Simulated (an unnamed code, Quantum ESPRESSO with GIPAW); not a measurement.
# Two fields, one site: δ_iso and P_Q of 11B in Boron

The line of one B site of Boron (atom 1; 7 B neighbours; site symmetry m) is simulated from calculated parameters (GIPAW shift with PBEsol, against BF3.Et2O; field gradient by the unnamed code). Under fast MAS the central transition of 11B (spin 3/2, |γ|/2π = 13.6630 MHz/T) has its centre of gravity at 3.87 ppm at 9.4 T and at 4.56 ppm at 16.4 T. The cell is the R-3m form of a database entry, atoms relaxed, static and at 0 K.

**Task.** Recover the isotropic shift and the quadrupolar product P_Q. What does that say of C_Q?

1. The centre of gravity is δ_cg = δ_iso − (3/40) F (P_Q/ν0)² × 10⁶, with F = [I(I+1) − 3/4]/[I²(2I−1)²] = 0.3333: a straight line in 1/ν0².

2. ν0 = 128.43 and 224.07 MHz, so 1/ν0² = 6.0625e-05 and 1.9917e-05 MHz⁻².

3. The slope is (3.87 − 4.56) / (6.0625e-05 − 1.9917e-05) = -1.6950e+04 ppm MHz², and the intercept δ_iso = 4.56 − slope × 1.9917e-05 = 4.9 ppm.

4. P_Q = √(−slope / [(3/40) F × 10⁶]) = 0.82 MHz.

5. P_Q = |C_Q|√(1 + η²/3), so |C_Q| lies between 0.71 (η = 1) and 0.82 MHz (η = 0); the shape of the line settles η. The calculation has |C_Q| = 0.80 MHz, η_Q = 0.44 and δ_iso = 4.9 ppm. Reading the 9.4 T position as the shift would be off by -1.0 ppm.

Measured cost of this study's runs, whether or not they are used above (PBEsol, B, 12 atoms, k-mesh 5×5×5), on shared hosts:

| program | run | cutoff | hardware | wall time |
| --- | --- | --- | --- | --- |
| unnamed code | SCF and fields at the nuclei | 420 eV | 4 threads of Arm Neoverse V2 | 2 s |

Each time is that of one step. Some steps read the files of earlier runs, which need not all be listed here.

[Hosts, paths, dates, database ids (printed as entryN), source tags and the programs' standing remarks are cut or masked in the printed files.]

[This study's Quantum ESPRESSO runs used a patched development version (8.0dev).]
